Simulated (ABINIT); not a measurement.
AlAs (F-43m), treated twice.

```xyz
2
Lattice="0.0000 2.8304 2.8304 2.8304 0.0000 2.8304 2.8304 2.8304 0.0000" Properties=species:S:1:pos:R:3 pbc="T T T"
Al    0.0000    0.0000    0.0000
As    1.4152    1.4152    1.4152
```

The cell and positions come from the Crystallography Open Database and are kept as given unless a step says otherwise.

The first (ABINIT, G0W0 on PBE, norm-conserving files, 4×4×4 mesh, 349 bands, screening to 359.2 eV, Godby-Needs plasmon pole) moved the gap on the mesh from 1.44 eV to 2.04 eV.

What gap does the second give (ABINIT, evGW on PBE, norm-conserving files, 4×4×4 mesh, 349 bands, screening to 359.2 eV, Godby-Needs plasmon pole, carried to self-consistency)?

2.29 eV, that is +0.25 eV from the first. Updating W too weakens the screening and widens the gap further.

The 4×4×4 mesh is coarse for this cell, which bears on the long-range parts of exchange and screening.

In the updated screening the q = 0 part is built from Kohn-Sham bands under a rigid shift, the other q from the quasiparticle levels.

Wall times in the study that this comes from, which may hold more runs than are used here (ABINIT, PBE, AlAs, 2 atoms, cutoff 44 Ha), all on 8 MPI ranks of Arm Neoverse V1, shared host:

| run | k-mesh | bands | screening cutoff | frequencies | runs | wall time |
| --- | --- | --- | --- | --- | --- | --- |
| SCF | 6×6×6 | – | – | – | 1 | 8.9 s |
| states at fixed density | 4×4×4 | 357 | – | – | 1 | 65 s |
| screening | 4×4×4 | 349 | 13.2 Ha | plasmon pole | 1 | 4.3 min |
| G0W0 self-energy | 4×4×4 | 349 | 13.2 Ha | plasmon pole | 1 | 3.1 min |
| screening, one cycle | 4×4×4 | 349 | 13.2 Ha | plasmon pole | 4 | 23 s to 3.8 min each |
| evGW self-energy, one cycle | 4×4×4 | 349 | 13.2 Ha | plasmon pole | 2 | 20 min each |

Each time is that of one step. Some steps read the files of earlier runs, which need not all be listed here.

[Paths, hosts, dates, memory and timing lines, banners, echoed tables and standing remarks are left out of the program output.]

[Logs are printed without paths, hosts, clocks, repeated set-up lines and the standing remarks that a program may print on its own settings, such as how far it seeks lower states.]

[Runs of the session that timed out or met a known fault of the program may be left out.]

[Hosts, paths, dates, database ids (printed as entryN), source tags and the programs' standing remarks are cut or masked in the printed files.]

[G0W0 gaps are taken among the corrected bands and points alone; a level outside them can change the order at an edge.]

[Where the unnamed code stands beside ABINIT at settings called matched, ABINIT's density can come from a denser mesh and the files from another edition; pairs whose starting gaps differed by over 0.03 eV were left out, so agreement reads better than it is.]
